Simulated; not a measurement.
# Ta_In (+1) in a 57-atom cell of In6WO12 (R-3), part 2 of 2

Aim: the structure, spin and electronic states of Ta_In in In6WO12 (R-3) with charge +1. The model is a cell of 57 host atoms with 1 In taken out and 1 Ta put in.

Plane-wave PAW DFT, PBEsol; relaxation and single points of a defect supercell at fixed charge in a uniform background.

So far: The starting structure; Relaxation, PBEsol.

### 3. Levels and charges at this geometry

Level of this step: plane-wave PAW DFT, PBEsol; single point of a charged defect supercell on the structure relaxed with PBEsol.

The relaxed structure is kept and the sampling changed to a 2×2×2 shifted mesh. This run also reports how far each state near the gap is spread, and the spin density at the nuclei.

The sampling is now a 2×2×2 shifted mesh.

The input, qp1_M1.point/input.yaml:

```yaml
crystal:
  checkpoint: "../qp1_M1.relax.run"
  host: checkpoint
total_charge: 1
basis:
  ecutwfc: 420
  xc_grid: 2
hamiltonian:
  xc: pbesol
kpoints:
  mp_grid: { grid: [2, 2, 2], shift: [0.5, 0.5, 0.5] }
magnetization:
  spin_polarized: true
  initial_magnetization: 1
  spin_locking: { lock_magnetization: hard }
scf:
  occupations: { method: fermi_dirac, width: 0.01 }
  max_iter: 60
output:
  forces: true
  eigenvalues: true
  charged_corrections:
    epsilon: [5.58, 5.58, 5.24]
    static_epsilon: [50.41, 50.41, 19.21]
    defect_position: [0.633269, 0.549593, 0.689131]
  eigenstates: { localisation: true }
  populations: true
  efg: {}
checkpoint:
  read: "../qp1_M1.relax.run"
  write: "../qp1_M1.point.run"
  compress: false
  write_wavefunctions: false
  write_every: 100000
```

The run is started by

```console
$ dft run input.yaml --threads 4 --pin off --max-ram 7536MiB --backend cpu --events-out ev --progress --plain --runs-dir out
```

Numbers of over 12 decimals in the logs are rounded to 6 here.

Log:

```text
[...]
crystal.checkpoint: the structure is that of <dir>, a `relax` run, at its step 17: its result, under pbesol at a charge of 1 e; 57 atoms read, 0 with a starting moment; crystal.structure_sha256 for this input is
In, Ta, W: output.efg is read without spin–orbit coupling, which moves field gradients at and beside such atoms by some per cent and up to a factor of two; PAW files take it under magnetization.noncollinear and magnetization.spin_orbit
[...]
Crystal: 57 atoms, lattice volume = 702.406 Å³
Basis set: ecut = 420 eV, 13709 PW (Γ), exchange–correlation on 128×128×120 points (8 copies of the dense FFT grid, shifted against one another)
Bands: 303, of which v1, the nominal top of the filled ones, is band 246 counted from 1 (245 counted from 0)
Symmetry: 1 space group operations
[...]
k-points: 4 of 8 (time reversal used)
[...]
Stability of the state it starts from, as read at its close in the collinear treatment: not read negative (Ritz values of 1 − χ₀K, real part plus size of imaginary part, from 1.1 to 1.2, by its mixing steps under no symmetry); [...]
Starting moments: Σ|m| = 1 μB on 57 of 57 sites; this step starts from the density that it was given
[...]
iter 1 solved again at ethr=5.81e-5 eV; its pass at ethr=3.10e-3 eV (dr2=2.85e-1 eV) is discarded
[...]
SCF iter  14: F=-154720.181894 eV  HF=-154720.181894 eV  |F-HF|=6.98e-9  |Δ(HF+E_count)|=   8.18e-9  Δρ=4.25e-7 (↑4.25e-7 ↓3.12e-7)  dr2=1.28e-8  dr2_m=1.65e-10  M=1.000 μB ∫|m|=1.047 μB  ethr=1.28e-11  ⟨swp⟩=3.0  Hψ=5262  notcnv=0
SCF 1 converged in 14 iterations: F = -154720.181894 eV  dr2 = 1.28e-8
[...]
SCF converged after 14 iterations
[...]
Magnetization: 1.0000 μB (246.0000 up, 245.0000 down)
Absolute magnetization: 1.0304 μB (∫|ρ↑−ρ↓|, with the PAW one-centre terms)
[...]
Per-site moments (μB) at R_I (Å): [(0.00417449, 0.861388), (0.00356594, 0.853762), (0.00375214, 0.852269), [... 54 left out ...]
Free energy (F): -154720.181894 eV
[...]
Internal energy: -154720.176591 eV  (E = F + TS)
E sigma→0 (E₀):  -154720.179243 eV
Entropy (-TS):   -0.005304 eV (-0.093 meV/atom)
Fermi energy:    11.876600 (↑ 11.953262, ↓ 10.416606) eV
[...]
--- Forces (eV/Å), atoms counted from 1 ---
  atom   1  In    -0.00885323     0.01229660     0.06401300
  atom   2  In    -0.01926277     0.09015442    -0.00734687
  [... 2 atoms left out ...]
  atom   5  Ta     0.15581329    -0.02864165     0.01097744
  [... 6 atoms left out ...]
  atom  12  In    -0.00724494    -0.02317084    -0.00391968
  atom  13  In    -0.07821138     0.06433685    -0.02235282
  [... 10 atoms left out ...]
  atom  24  O     -0.05965063     0.00800995    -0.00966252
  [... 1 atom left out ...]
  atom  26  O      0.00349559     0.02303171    -0.01392629
  [... 6 atoms left out ...]
  atom  33  O      0.00134796     0.03835480     0.01129716
  [... 4 atoms left out ...]
  atom  38  O     -0.04615943     0.01469605     0.03305490
  [... 8 atoms left out ...]
  atom  47  O     -0.10131824     0.14335861     0.08825694
  [... 5 atoms left out ...]
  atom  53  O     -0.19529080     0.04998625    -0.09410320
  [... 2 atoms left out ...]
  atom  56  O      0.00448736    -0.12346503    -0.03897660
  [... 1 atom left out ...]
  max |Σ_I F_I| component: 6.35e-6 eV/Å
--- PAW observables at the nuclei: V_zz in 10²¹ V/m², potentials from the cell's mean, atoms counted from 1 ---
  [... 8 lines on atoms farther from the defect left out ...]
  atom   5  Ta V_zz =   +37.094755   η = 0.3490   by run symmetry: allowed
            electrostatic potential = -14488.172831 V   contact ρ = 8144210.067839 e/Å³   contact ρ_s (e/Å³): all electrons +0.523011, valence +0.534712
  [... 12 lines on atoms farther from the defect left out ...]
  atom  12  In V_zz =   -13.069056   η = 0.5077   by run symmetry: allowed
[...]
atom  13  In V_zz =   +15.196594   η = 0.5133   by run symmetry: allowed
[...]
atom  24  O  V_zz =    -2.494337   η = 0.4601   by run symmetry: allowed
[...]
atom  26  O  V_zz =    +2.274779   η = 0.5268   by run symmetry: allowed
[...]
atom  33  O  V_zz =    -5.080403   η = 0.6033   by run symmetry: allowed
[...]
atom  38  O  V_zz =    +2.767932   η = 0.4958   by run symmetry: allowed
[...]
atom  47  O  V_zz =    +1.983100   η = 0.6064   by run symmetry: allowed
[...]
atom  53  O  V_zz =    -3.072529   η = 0.3305   by run symmetry: allowed
[...]
atom  56  O  V_zz =    +3.273682   η = 0.9416   by run symmetry: allowed
[...]
F Makov-Payne    = n/a  (the rows are of the electrons' constant alone; dft place-levels tells what screens the charge)
[...]
--- Band table (eV; the first three rows and the last of 8) ---
[...]
[... further k-points left out ...]
--- Löwdin populations: 57 sites ---
  site symbol       q [e]    m [muB]
     0     In     11.8451     0.0186
     1     In     11.8416     0.0180
  [... 2 atoms left out ...]
     4     Ta     11.2050     0.0276
  [... 6 atoms left out ...]
    11     In     11.8545     0.0141
    12     In     11.8528     0.0290
  [... 10 atoms left out ...]
    23      O      6.6907     0.0090
  [... 1 atom left out ...]
    25      O      6.6852     0.0048
  [... 6 atoms left out ...]
    32      O      6.6757     0.0097
  [... 4 atoms left out ...]
    37      O      6.6497     0.0051
  [... 8 atoms left out ...]
    46      O      6.6916     0.0067
  [... 5 atoms left out ...]
    52      O      6.6501     0.0025
  [... 2 atoms left out ...]
    55      O      6.6559     0.0006
  [... 1 atom left out ...]
  spilling = 0.003415 (of n_electrons = 491.000000)
```

Run time: 3.3 min. Hardware: 4 threads of Arm Neoverse V1, shared host; peak memory 4.4 GiB.

Reading the cycles: dr2 is the Hartree energy of the density residual (eV), the measure of convergence; HF is the Harris–Foulkes estimate of the energy, which meets the free energy F at convergence.

Under PBEsol at a 2×2×2 shifted mesh the largest force component on this structure is 0.38 eV/Å, so it isn't at rest in these settings.

From eigenstates.tsv, first k-point; energies on the run's zero. The participation number counts the atoms that a state is spread over, of 57; bands count from 0.

```tsv
spin	band	energy (eV)	occupation	participation	largest share on	share
down	239	8.860	1.00	33.1	O51	0.05
down	240	8.902	1.00	30.4	O26	0.08
down	241	8.913	1.00	27.0	O31	0.07
down	242	8.970	1.00	30.2	O46	0.06
down	243	8.993	1.00	25.6	O45	0.08
down	244	9.019	1.00	19.2	O56	0.13
down	245	12.137	0.00	14.2	W19	0.20
down	246	12.189	0.00	17.5	W21	0.14
down	247	12.215	0.00	21.7	W19	0.11
down	248	12.314	0.00	10.6	W20	0.26
down	249	12.413	0.00	12.4	W20	0.19
up	239	8.848	1.00	32.7	O51	0.06
up	240	8.891	1.00	30.5	O26	0.08
up	241	8.903	1.00	27.5	O31	0.07
up	242	8.959	1.00	30.5	O37	0.06
up	243	8.983	1.00	25.1	O45	0.08
up	244	9.009	1.00	18.7	O56	0.14
up	245	11.971	0.15	5.8	W20	0.40
up	246	12.102	0.00	15.4	W19	0.19
up	247	12.166	0.00	23.5	W21	0.12
up	248	12.204	0.00	12.4	W20	0.23
up	249	12.310	0.00	10.5	W20	0.21
```

Valence electrons by atom (Löwdin), nearest atoms first, with the excess over far atoms of the same element, which can also hold differences between inequivalent host sites (the log counts sites from 0):

```tsv
atom	distance from the centre (Å)	electrons	excess
Ta5	0.16	11.205	-
O33	1.94	6.676	-0.002
O38	1.99	6.650	-0.028
O24	2.00	6.691	0.013
O56	2.06	6.656	-0.022
O26	2.08	6.685	0.007
O53	2.09	6.650	-0.028
O47	2.49	6.692	0.014
```

The largest moments in the atoms' spheres: W20 0.13, W21 0.03, W19 0.03, Ta5 0.01, O33 0.01, O34 0.01 μB.

Isotropic hyperfine couplings from the contact spin densities (Fermi contact term with core polarisation, no dipolar part), the largest:

```tsv
atom	isotope	distance from the centre (Å)	contact spin density (e/Å³)	A (MHz)
In13	115In	3.26	4.06	592.3
In11	115In	5.19	3.81	556.4
In9	115In	3.81	3.40	496.5
In16	115In	5.17	3.19	466.0
In10	115In	3.59	2.91	424.7
In8	115In	3.44	2.75	400.8
In14	115In	4.03	2.67	389.3
In1	115In	5.33	2.65	386.2
In7	115In	5.34	2.54	370.4
In3	115In	3.52	2.51	367.1
```

From the caveats of place-levels on the PBEsol run of this state at a 2×2×2 shifted mesh, each cut to its opening words:

- charge +1 (1 μB): how wide its charge is, is not read beside other atoms or cores, and a band state would take no correction
- charge +1 (1 μB): a band-filling correction moves a carrier to the host's band edge, which changes its energy by -0.728 eV
- charge +1 (1 μB): the host's ions (past the first shell or, of a walk that freed a part, those that it held) aren't shown at rest: they stand up to 0.337 Å off their sites, 2.39 [...]
- charge +1 (1 μB): its displacements don't fall off away from the defect: farther atoms stand 0.038 Å off the host's places
- charge +1 (1 μB): its moments are held at its close (magnetization.spin_locking), by a field of 0.077 eV a Bohr magneton, and its energy and levels are of the state that this [...]

### 4. What came out

| Quantity | Value |
| --- | --- |
| charge | +1 |
| total moment | 1.00 μB, locked in the input |
| energy gained in the first finished relaxation of this state as set up | 2.48 eV, from the randomly displaced start |
| largest displacement from the ideal sites | 0.34 Å |
| neighbours of Ta5 | O 1.94, O 2.02, O 2.03, O 2.04, O 2.09, O 2.16 Å |
| move of Ta5 off its site | 0.16 Å |
| states at the filling edge | filled in part |

At charge +1 the cell relaxes by 2.48 eV from its start (a figure that depends in part on that start) in its first finished relaxation; after the last one (PBEsol) atoms stand up to 0.34 Å from the ideal sites. place-levels (PBEsol) holds charge +1 at 1 μB, and puts (+2/+1) at 2.12 eV (with band filling) and (+1/0) at 2.15 eV (with band filling) above the valence top, with a gap of 2.03 eV. The energy fell by 2.485 eV from the randomly displaced start; against the sites as typed, O47 ends farthest off, by 0.34 Å, once the mean shift is taken out. Against a neutral run at the same places, place-levels reads the difference in charge as wide (3.71 Å where it is widest against the cell, wide from 1.43 Å); the carrier so read can be that of either run. Under PBEsol at a 2×2×2 shifted mesh, some levels at the filling edge are filled in part, under a smearing of 0.01 eV. Under PBEsol at a 2×2×2 shifted mesh, the place-levels run that reads this state adds a band-filling term of -0.73 eV, which it does where it finds carriers beyond a band edge of the host. Under PBEsol the spin or a carrier reads as spread out; as far as it is, those hyperfine couplings shrink as the cell grows and aren't those of a centre alone. What this leaves open: the images are only 8.9 Å apart; PBEsol makes the gap too small and tends to spread out bound carriers; spin–orbit coupling, which can matter with heavy atoms, is left out; force components of up to 0.38 eV/Å remain in a run at the final settings.

[Logs are printed without paths, hosts, clocks, repeated set-up lines and the standing remarks that a program may print on its own settings, such as how far it seeks lower states.]

[Hosts, paths, dates, database ids (printed as entryN), source tags and the programs' standing remarks are cut or masked in the printed files.]

[A defect's name tells the site on which it was built; relaxed atoms can leave that site.]

[For some hosts the program warned that the k-mesh of the response run may be too coarse for force constants and the static dielectric constant; such warnings are not shown here.]
